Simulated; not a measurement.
# MnIr: which magnetic order is lowest

Wanted: the moments of MnIr and the energy of each order that was tried.

Calculated with an electronic-structure code; PBEsol; plane-wave spin-polarised DFT, collinear, PAW, self-consistent single point; PAW set soft_1.

## Step 1: Starting point

Symmetry: P4/mmm, No. 123, tetragonal system. The conventional cell has a = 2.726 Å, b = 2.726 Å, c = 3.643 Å, α = 90.00°, β = 90.00°, γ = 90.00°. Nearest to Mn lie 8 Ir at 2.65 Å and 4 Mn at 2.73 Å. Ir has 8 Mn at 2.65 Å and 4 Ir at 2.73 Å nearest. Farther neighbours are not listed.

## Step 2: Run 1 (ferro +)

The first start has every moment pointing the same way.

File input.yaml:

```yaml
crystal:
  lattice:
    - [2.7258966415, 0.0, 0.0]
    - [0.0, 2.7258966415, 0.0]
    - [0.0, 0.0, 3.643]
  atoms:
    - { symbol: Mn, position: [0.5, 0.5, 0.5], spin: 3.5 }
    - { symbol: Ir, position: [0.0, 0.0, 0.0] }
magnetization:
  spin_polarized: true
kpoints:
  mp_grid: { grid: [14, 14, 12] }
hamiltonian:
  xc: pbesol
  pseudopotentials: { kind: paw, paw: { folder: soft_1 }, xc_functional: pbe }
scf:
  occupations: { method: fermi_dirac, width: 0.1 }
  lower_state_search: "off"
checkpoint:
  write: ground.run
  compress: false
  write_wavefunctions: false
  write_every: 100000
output:
  write_density: true
  write_potential: true
  elf: true
  volumetric_format: npy
```

Launch:

```console
dft run input.yaml --threads 4 --pin off --max-ram 8192MiB --backend cpu --events-out ev --progress --plain --runs-dir out
```

Numbers of over 12 decimals in the logs are rounded to 6 here.

The program printed:

```text
Engine: dft, aarch64-unknown-linux-gnu
Pseudopotentials: kind: paw
Pseudopotential: Mn, paw, valence charge 15, recommended cutoff 420 eV (normal), soft_1/Mn.paw
Pseudopotential: Ir, paw, valence charge 17, recommended cutoff 420 eV (normal), soft_1/Ir.paw
Functional definition: PBEsol
  exchange = pbesol_x
  correlation = pbesol_c
Crystal: 2 atoms, lattice volume = 27.069 Å³
Basis set: ecut = 420 eV, 537 PW (Γ)
Bands: 22, of which v1, the nominal top of the filled ones, is band 16 counted from 1 (15 counted from 0)
Symmetry: 16 space group operations
Space group: P4/mmm (ITA 123), of the structure as read, at distance tolerance 3.0e-5 Å
Magnetic group: BNS 123.339 (UNI 999), of the structure as read, at distance tolerance 3.0e-5 Å
k-points: 252 of 2352
Non-local potential: Mn, projectors of the file, l = 0: 3, l = 1: 2, l = 2: 3, l = 3: 1
Non-local potential: Ir, projectors of the file, l = 0: 3, l = 1: 2, l = 2: 2, l = 3: 1
PAW form: soft (Blöchl's): semilocal exchange-correlation on the pseudo side does not see the compensation charge
PAW frozen core: Mn, regenerated for the run's functional, and the local potential with it (the file was generated under x = pbe(κ = 0.804, μ = 0.219515), c = pbe(β = 0.066725))
PAW frozen core: Ir, regenerated for the run's functional, and the local potential with it (the file was generated under x = pbe(κ = 0.804, μ = 0.219515), c = pbe(β = 0.066725))
PAW one-centre angular grid: Mn, 590 points (default); XC on 64 Gauss nodes
PAW one-centre angular grid: Ir, 590 points (default); XC on 64 Gauss nodes
Initial density: superposition of atomic densities (chi_scale 0.1, normalization cell)
Starting moments: Σ|m| = 3.5 μB on 1 of 2 sites
Initial wavefunctions: pseudopotential atomic-orbital guess
Functional: x = pbesol(κ = 0.804, μ = 0.123457), c = pbesol(β = 0.046)
iter 1 solved again at ethr=2.93e-3 eV; its pass at ethr=3.10e-3 eV (dr2=9.37e-1 eV) is discarded
SCF iter   1: F=—  HF=-15669.454607 eV  |F-HF|=—  |Δ(HF+E_count)|=         —  Δρ=4.60e-2 (↑4.60e-2 ↓4.09e-2)  dr2=9.35e-1  dr2_m=2.88e-1  M=2.682 μB ∫|m|=3.002 μB  β_m=0.30  ethr=2.93e-3  ⟨swp⟩=1.0  Hψ=56368  notcnv=0
preconditioner: auto → none  [metal: Δε(μ)=0.000 eV  Ē_g=8.179 eV  σ=0.100 eV  W_gap=0.00  n_scr=6 (ndim 8)  ℏωp=28.5 eV  f_vac=0.000  D(μ)=2.56/eV (n_scr^D=28)  sad-step TF]
SCF iter   2: F=—  HF=-15669.364572 eV  |F-HF|=—  |Δ(HF+E_count)|=   9.00e-2  Δρ=3.45e-2 (↑3.45e-2 ↓2.54e-2)  dr2=2.94e-1  dr2_m=1.56e-1  M=2.664 μB ∫|m|=2.986 μB  β_m=0.30  ethr=2.92e-3  ⟨swp⟩=2.0  Hψ=13172  notcnv=0
Mixer restart at iter 2: flushing history
spin-set hold released at iteration 2 (the charge has settled, or the pull on large starting moments outlasts its swing): the magnetisation degrees of freedom join the quasi-Newton model from the next iteration; the mixer history was flushed
SCF iter   3: F=—  HF=-15669.320665 eV  |F-HF|=—  |Δ(HF+E_count)|=   4.39e-2  Δρ=2.20e-2 (↑2.20e-2 ↓1.30e-2)  dr2=8.83e-2  dr2_m=5.95e-2  M=2.707 μB ∫|m|=3.010 μB  β_m=0.38  ethr=9.20e-4  ⟨swp⟩=2.1  Hψ=17939  notcnv=0
SCF iter   4: F=—  HF=-15669.423802 eV  |F-HF|=—  |Δ(HF+E_count)|=   1.03e-1  Δρ=4.36e-2 (↑2.22e-2 ↓4.36e-2)  dr2=1.36e0  dr2_m=5.61e-2  M=2.532 μB ∫|m|=2.904 μB  β_m=0.26  ethr=2.76e-4  ⟨swp⟩=2.2  Hψ=19937  notcnv=0  defer=6  recentre
SCF iter   5: F=—  HF=-15669.338113 eV  |F-HF|=—  |Δ(HF+E_count)|=   8.57e-2  Δρ=1.21e-2 (↑1.21e-2 ↓9.69e-3)  dr2=1.74e-2  dr2_m=2.62e-2  M=2.630 μB ∫|m|=2.953 μB  β_m=0.12  ethr=2.76e-4  ⟨swp⟩=2.2  Hψ=18469  notcnv=0  defer=6
SCF iter   6: F=—  HF=-15669.346665 eV  |F-HF|=—  |Δ(HF+E_count)|=   8.55e-3  Δρ=9.31e-3 (↑7.78e-3 ↓9.31e-3)  dr2=1.21e-3  dr2_m=1.76e-2  M=2.563 μB ∫|m|=2.902 μB  β_m=0.29  ethr=5.42e-5  ⟨swp⟩=1.0  Hψ=13372  notcnv=0  defer=4
SCF iter   7: F=—  HF=-15669.357994 eV  |F-HF|=—  |Δ(HF+E_count)|=   1.13e-2  Δρ=7.22e-3 (↑7.22e-3 ↓4.06e-3)  dr2=5.67e-3  dr2_m=7.55e-3  M=2.419 μB ∫|m|=2.762 μB  β_m=0.36  ethr=3.78e-6  ⟨swp⟩=2.0  Hψ=17939  notcnv=0  defer=4
SCF iter   8: F=—  HF=-15669.364887 eV  |F-HF|=—  |Δ(HF+E_count)|=   6.89e-3  Δρ=5.74e-3 (↑5.74e-3 ↓2.12e-3)  dr2=7.20e-3  dr2_m=3.44e-3  M=2.210 μB ∫|m|=2.554 μB  β_m=0.74  ethr=3.78e-6  ⟨swp⟩=2.1  Hψ=20223  notcnv=0  defer=4
SCF iter   9: F=—  HF=-15669.374596 eV  |F-HF|=—  |Δ(HF+E_count)|=   9.71e-3  Δρ=5.95e-3 (↑5.95e-3 ↓2.16e-3)  dr2=9.94e-3  dr2_m=2.70e-3  M=1.891 μB ∫|m|=2.230 μB  β_m=0.15  ethr=3.78e-6  ⟨swp⟩=2.1  Hψ=21124  notcnv=0  defer=4
SCF iter  10: F=—  HF=-15669.377401 eV  |F-HF|=—  |Δ(HF+E_count)|=   2.81e-3  Δρ=2.58e-3 (↑2.51e-3 ↓2.58e-3)  dr2=1.28e-3  dr2_m=9.98e-4  M=1.731 μB ∫|m|=2.066 μB  β_m=0.69  ethr=3.78e-6  ⟨swp⟩=2.0  Hψ=22890  notcnv=0
SCF iter  11: F=—  HF=-15669.379595 eV  |F-HF|=—  |Δ(HF+E_count)|=   2.19e-3  Δρ=1.60e-3 (↑1.60e-3 ↓8.69e-4)  dr2=4.07e-4  dr2_m=2.75e-4  M=1.551 μB ∫|m|=1.880 μB  β_m=0.73  ethr=3.78e-6  ⟨swp⟩=2.1  Hψ=19158  notcnv=0
SCF iter  12: F=—  HF=-15669.379894 eV  |F-HF|=—  |Δ(HF+E_count)|=   2.99e-4  Δρ=7.91e-4 (↑7.91e-4 ↓6.34e-4)  dr2=6.21e-4  dr2_m=1.94e-5  M=1.585 μB ∫|m|=1.920 μB  β_m=0.87  ethr=1.27e-6  ⟨swp⟩=2.2  Hψ=16767  notcnv=0
SCF iter  13: F=—  HF=-15669.379881 eV  |F-HF|=—  |Δ(HF+E_count)|=   1.30e-5  Δρ=4.10e-4 (↑4.10e-4 ↓2.76e-4)  dr2=1.44e-4  dr2_m=8.28e-6  M=1.593 μB ∫|m|=1.930 μB  β_m=0.71  ethr=1.27e-6  ⟨swp⟩=1.1  Hψ=11190  notcnv=0
SCF iter  14: F=—  HF=-15669.379884 eV  |F-HF|=—  |Δ(HF+E_count)|=   3.07e-6  Δρ=6.39e-5 (↑6.39e-5 ↓3.78e-5)  dr2=3.86e-7  dr2_m=5.30e-7  M=1.580 μB ∫|m|=1.917 μB  β_m=0.75  ethr=4.51e-7  ⟨swp⟩=1.4  Hψ=11507  notcnv=0
SCF iter  15: F=—  HF=-15669.379885 eV  |F-HF|=—  |Δ(HF+E_count)|=   9.21e-7  Δρ=4.98e-5 (↑4.98e-5 ↓3.15e-5)  dr2=1.21e-7  dr2_m=3.85e-7  M=1.582 μB ∫|m|=1.921 μB  β_m=0.81  ethr=1.21e-9  ⟨swp⟩=2.0  Hψ=19069  notcnv=0
SCF iter  16: F=—  HF=-15669.379886 eV  |F-HF|=—  |Δ(HF+E_count)|=   4.21e-7  Δρ=1.79e-5 (↑7.59e-6 ↓1.79e-5)  dr2=1.67e-7  dr2_m=1.76e-8  M=1.581 μB ∫|m|=1.919 μB  β_m=0.74  ethr=3.13e-10  ⟨swp⟩=3.9  Hψ=35504  notcnv=0
SCF iter  17: F=-15669.379886 eV  HF=-15669.379886 eV  |F-HF|=2.16e-8  |Δ(HF+E_count)|=   2.24e-9  Δρ=6.77e-6 (↑3.22e-6 ↓6.77e-6)  dr2=2.47e-8  dr2_m=2.85e-9  M=1.580 μB ∫|m|=1.919 μB  ethr=3.13e-10  ⟨swp⟩=1.0  Hψ=24225  notcnv=0
SCF 1 converged in 17 iterations: F = -15669.379886 eV  dr2 = 2.47e-8
  greatest PAW one-centre occupation: 1.000 electrons in one spin orbital (limit 2), on the Ir atom at site 1 (counted from 0), in its partial waves of l = 0
SCF converged after 17 iterations
Magnetization: 1.5805 μB (16.7902 up, 15.2098 down)
Absolute magnetization: 1.9228 μB (∫|ρ↑−ρ↓|, with the PAW one-centre terms)
Spin contamination: 0.1157 ħ² per cell (⟨S²⟩ above its minimum at these occupations)
Per-site moments (μB) at R_I (Å): [(1.696859, 1.093951), (-0.121460, 1.093951)]
Free energy (F): -15669.379886 eV
Harris-Foulkes:  -15669.379886 eV  (|F-HF|=2.16e-8)
Internal energy: -15669.296796 eV  (E = F + TS)
E sigma→0 (E₀):  -15669.338341 eV
Entropy (-TS):   -0.083089 eV (-41.545 meV/atom)
Fermi energy:    20.929958 eV
--- Per-component energies (eV) ---
  E_band       = -305.061202
  E_kinetic    = 855.733115
  E_local      = -3083.439848  (includes V_loc(G=0)·N_el)
  E_nonlocal   = 647.705197
  E_hartree    = 1148.402702
  E_xc         = -337.410510
  E_vxc        = -395.536929  (∫ρ·V_xc dr)
  E_paw        = -10424.243399  (= ΣΔE_a)
  E_vpaw       = -626.327778  (= ΣTr[D̂ρ^β])
  E_aug_tail   = 0.000428  (compensation charges beyond the density's cutoff)
  E_ewald      = -4476.479480
  E_core_change = 0.434999  (= ΣΔE_core)
  E_smearing   = -0.083089  (= −TS)
  E_closure    = 0.000000  (closes the sum)
  Σ components = -15669.379886   (vs F -15669.379886, Δ=0.00e0)
--- Band table (eV; the first three rows and the last of 504) ---
  k-point 0 ↑: bands = [... 12 lower, 18.3588, 19.1047, 19.9389, 20.3974, 21.7736, 22.1363, 22.1363, 23.9521, ... 2 higher]
  k-point 1 ↑: bands = [... 12 lower, 18.3988, 19.0486, 19.9612, 20.3456, 21.7458, 22.0218, 22.0218, 23.5463, ... 2 higher]
  k-point 2 ↑: bands = [... 12 lower, 18.5185, 18.8915, 20.0260, 20.1965, 21.6662, 21.7083, 21.7083, 22.5622, ... 2 higher]
  k-point 251 ↓: bands = [... 12 lower, 19.3613, 19.3613, 20.1826, 21.8888, 22.7969, 22.8099, 29.0921, 29.0921, ... 2 higher]
```

Run time: 6.3 s. Hardware: 4 threads of Arm Neoverse V2, shared host; peak memory 0.48 GiB; 24 s of CPU time.

Reading the cycles: dr2 is the Hartree energy of the density residual (eV), the measure of convergence; HF is the Harris–Foulkes estimate of the energy, which meets the free energy F at convergence.

Site moment by atom:

| atom | site moment (μB) |
| --- | --- |
| Mn1 | 1.70 |
| Ir2 | -0.12 |

The run ends ferromagnetic, with moments up to 1.70 μB.

Spin density in the ac plane at fractional y = 0.000, with atoms of Ir within 0.2 Å of it.

Ten even steps from '0' (-0.058 e/Å³) to '9' (0.080 e/Å³):
```
21134443444311
73012333332103
96112333332116
76322333332236
54333333333334
33333344433333
33334444444333
33344444444433
33344455544433
33344455544433
33344444444433
33334444444333
33333344433333
54333333333334
76322333332236
96112333332116
73012333332103
21134443444311
11365444445631
```
Columns run along a (2.7 Å), rows up along c (3.6 Å). Atoms in or near the plane, at fractional coordinates: Ir at (0.00, 0.00).

Valence density in the ac plane at fractional y = 0.000, with atoms of Ir within 0.2 Å of it. It is the smooth field of the valence electrons, not physical close to the nuclei.

Ten even steps from '_' (0.2 e/Å³) to '@' (9.9 e/Å³):
```
@@@@##==..__________..==##@@
%%##++--..__________..--++##
++==--..______________..--==
::::..__________________..::
____________________________
____________________________
____________________________
____________________________
____________________________
____________________________
____________________________
____________________________
____________________________
____________________________
::::..__________________..::
++==--..______________..--==
%%##++--..__________..--++##
@@@@##==..__________..==##@@
@@@@##==::__________::==##@@
```
Columns run along a (2.7 Å), rows up along c (3.6 Å). Atoms in or near the plane, at fractional coordinates: Ir at (0.00, 0.00).

ELF in the ac plane at fractional y = 0.000, with atoms of Ir within 0.2 Å of it. It is the smooth field of the valence electrons, not physical close to the nuclei.

Ten even steps from '_' (0.25) to '@' (0.59):
```
++##@@%%++....--....++%%@@##
@@@@@@##--__..--..__--##@@@@
@@@@%%++..__::--::__..++%%@@
##**++::__..::--::..__::++**
--::::....::------::....::::
____..::::----------::::..__
__....::::::::::::::::::....
______..................____
__________..........________
__________..........________
______..................____
__....::::::::::::::::::....
____..::::----------::::..__
--::::....::------::....::::
##**++::__..::--::..__::++**
@@@@%%++..__::--::__..++%%@@
@@@@@@##--__..--..__--##@@@@
++##@@%%++....--....++%%@@##
--++@@@@++....--....++@@@@++
```
Columns run along a (2.7 Å), rows up along c (3.6 Å). Atoms in or near the plane, at fractional coordinates: Ir at (0.00, 0.00).

## Step 3: Start 2: antiferro q=(1/2,1/2,1/2) +−

Wavevectors q are in fractions of the reciprocal vectors of the first cell as typed.

Opposed moments come next.

This order needs a doubled cell of 4 atoms.

input.yaml, the sections that differ from step 2:

```yaml
crystal:
  lattice:
    - [5.451793283, 0.0, 0.0]
    - [2.7258966415, 2.7258966415, 0.0]
    - [2.7258966415, 0.0, 3.643]
  atoms:
    - { symbol: Mn, position: [0.75, 0.5, 0.5], spin: 3.5 }
    - { symbol: Mn, position: [0.25, 0.5, 0.5], spin: -3.5 }
    - { symbol: Ir, position: [0.0, 0.0, 0.0] }
    - { symbol: Ir, position: [0.5, 0.0, 0.0] }
kpoints:
  mp_grid: { grid: [14, 14, 14] }
# magnetization, hamiltonian, scf, checkpoint: as in step 2
# output: removed
```

The program printed:

```text
[...]
Crystal: 4 atoms, lattice volume = 54.139 Å³
Basis set: ecut = 420 eV, 1073 PW (Γ)
Bands: 43, of which v1, the nominal top of the filled ones, is band 32 counted from 1 (31 counted from 0)
Symmetry: 16 space group operations
[...]
k-points: 244 of 2744
[...]
Starting moments: Σ|m| = 7 μB on 2 of 4 sites
Starting magnetic order: antiferromagnet; a translation exchanges its spin sublattices: spin-degenerate at every k-point
[...]
SCF iter   1: F=—  HF=-31339.348609 eV  |F-HF|=—  |Δ(HF+E_count)|=         —  Δρ=4.39e-2 (↑4.39e-2 ↓4.39e-2)  dr2=1.66e0  dr2_m=6.03e-1  M=0.000 μB ∫|m|=5.782 μB  β_m=0.30  ethr=2.59e-3  ⟨swp⟩=1.4  Hψ=46860  notcnv=0
[...]
spin=Collinear: Kerker preconditioning applied to the charge; magnetization (m = ρ↑ − ρ↓) channel mixes plain (no charge-response kernel on spin).
[...]
SCF iter   2: F=—  HF=-31339.157492 eV  |F-HF|=—  |Δ(HF+E_count)|=   1.91e-1  Δρ=3.07e-2 (↑3.07e-2 ↓3.07e-2)  dr2=6.27e-1  dr2_m=3.25e-1  M=0.000 μB ∫|m|=5.736 μB  β_m=0.62  ethr=2.59e-3  ⟨swp⟩=2.0  Hψ=12791  notcnv=0
[...]
SCF iter  11: F=-31339.147583 eV  HF=-31339.147583 eV  |F-HF|=6.09e-9  |Δ(HF+E_count)|=   1.52e-8  Δρ=2.58e-6 (↑2.58e-6 ↓2.58e-6)  dr2=9.31e-9  dr2_m=1.37e-9  M=0.000 μB ∫|m|=5.102 μB  ethr=1.01e-10  ⟨swp⟩=1.0  Hψ=25194  notcnv=0
SCF 1 converged in 11 iterations: F = -31339.147583 eV  dr2 = 9.31e-9
[...]
SCF converged after 11 iterations
an eigenvalue changed by more than its tolerance at an iteration that met the thresholds in force, so the SCF went on 1 time: the last check found none over its tolerance
Magnetization: 0.0000 μB (32.0000 up, 32.0000 down)
Absolute magnetization: 5.1107 μB (∫|ρ↑−ρ↓|, with the PAW one-centre terms)
[...]
Per-site moments (μB) at R_I (Å): [(2.406610, 1.093951), (-2.406610, 1.093951), (-1.4167344160246065e-16, 1.093951), (1.4167344160246063e-16, 1.093951)]
Free energy (F): -31339.147583 eV
[...]
Internal energy: -31339.003587 eV  (E = F + TS)
E sigma→0 (E₀):  -31339.075585 eV
Entropy (-TS):   -0.143996 eV (-35.999 meV/atom)
Fermi energy:    20.943564 eV
[...]
```

Run time: 9.1 s. Hardware: 4 threads; peak memory 0.86 GiB.

Site moment by atom:

| atom | site moment (μB) |
| --- | --- |
| Mn1 | 2.41 |
| Mn2 | -2.41 |
| Ir3 | 0.00 |
| Ir4 | 0.00 |

The run ends antiferromagnetic, with moments up to 2.41 μB, 97.0 meV an atom below the first run in free energy.

## Step 4: Start 3: antiferro q=(1/2,1/2,0) +−

A self-consistent run from these starting moments shows which magnetic state they lead to.

The cell is doubled to 4 atoms to hold this order.

This run holds the same structure in another cell (c 4.550 → 3.643 Å, α 64.9 → 90.0°, β 53.2 → 90.0°).

input.yaml, the sections that differ from step 3:

```yaml
crystal:
  lattice:
    - [5.451793283, 0.0, 0.0]
    - [2.7258966415, 2.7258966415, 0.0]
    - [0.0, 0.0, 3.643]
  atoms:
    - { symbol: Mn, position: [0.0, 0.5, 0.5], spin: 3.5 }
    - { symbol: Mn, position: [0.5, 0.5, 0.5], spin: -3.5 }
    - { symbol: Ir, position: [0.0, 0.0, 0.0] }
    - { symbol: Ir, position: [0.5, 0.0, 0.0] }
kpoints:
  mp_grid: { grid: [7, 14, 12] }
# magnetization, hamiltonian, scf, checkpoint: as in step 3
```

The program printed:

```text
[...]
Crystal: 4 atoms, lattice volume = 54.139 Å³
Basis set: ecut = 420 eV, 1069 PW (Γ)
Bands: 43, of which v1, the nominal top of the filled ones, is band 32 counted from 1 (31 counted from 0)
Symmetry: 16 space group operations
[...]
k-points: 140 of 1176
[...]
Starting moments: Σ|m| = 7 μB on 2 of 4 sites
[...]
Absolute magnetization: 6.2050 μB (∫|ρ↑−ρ↓|, with the PAW one-centre terms)
[...]
Per-site moments (μB) at R_I (Å): [(2.795938, 1.093951), (-2.795938, 1.093951), (3.489391732360146e-16, 1.093951), (-3.489391732360146e-16, 1.093951)]
Free energy (F): -31339.538407 eV
[...]
Internal energy: -31339.471612 eV  (E = F + TS)
E sigma→0 (E₀):  -31339.505009 eV
Entropy (-TS):   -0.066796 eV (-16.699 meV/atom)
Fermi energy:    21.048507 eV
[...]
[key lines of the parts left out:]
SCF converged after 10 iterations
Magnetization: 0.0000 μB (32.0000 up, 32.0000 down)
```

Wall time 4.8 s (4 threads); peak memory 0.63 GiB; 18 s of CPU time.

Site moment by atom:

| atom | site moment (μB) |
| --- | --- |
| Mn1 | 2.80 |
| Mn2 | -2.80 |
| Ir3 | 0.00 |
| Ir4 | 0.00 |

The run ends antiferromagnetic, with moments up to 2.80 μB, 195 meV an atom below the first run in free energy.

(Part 1 of 2 ends here.)

[Logs and program files are shortened in this print: banners, set-up blocks, solver, clock and traceback lines can be left out without a mark of their own.]

[Logs are printed without paths, hosts, clocks, repeated set-up lines and the standing remarks that a program may print on its own settings, such as how far it seeks lower states.]

[Hosts, paths, dates, database ids (printed as entryN), source tags and the programs' standing remarks are cut or masked in the printed files.]

[Where a cell is said to come from a database of computed structures, the database is the Materials Project.]
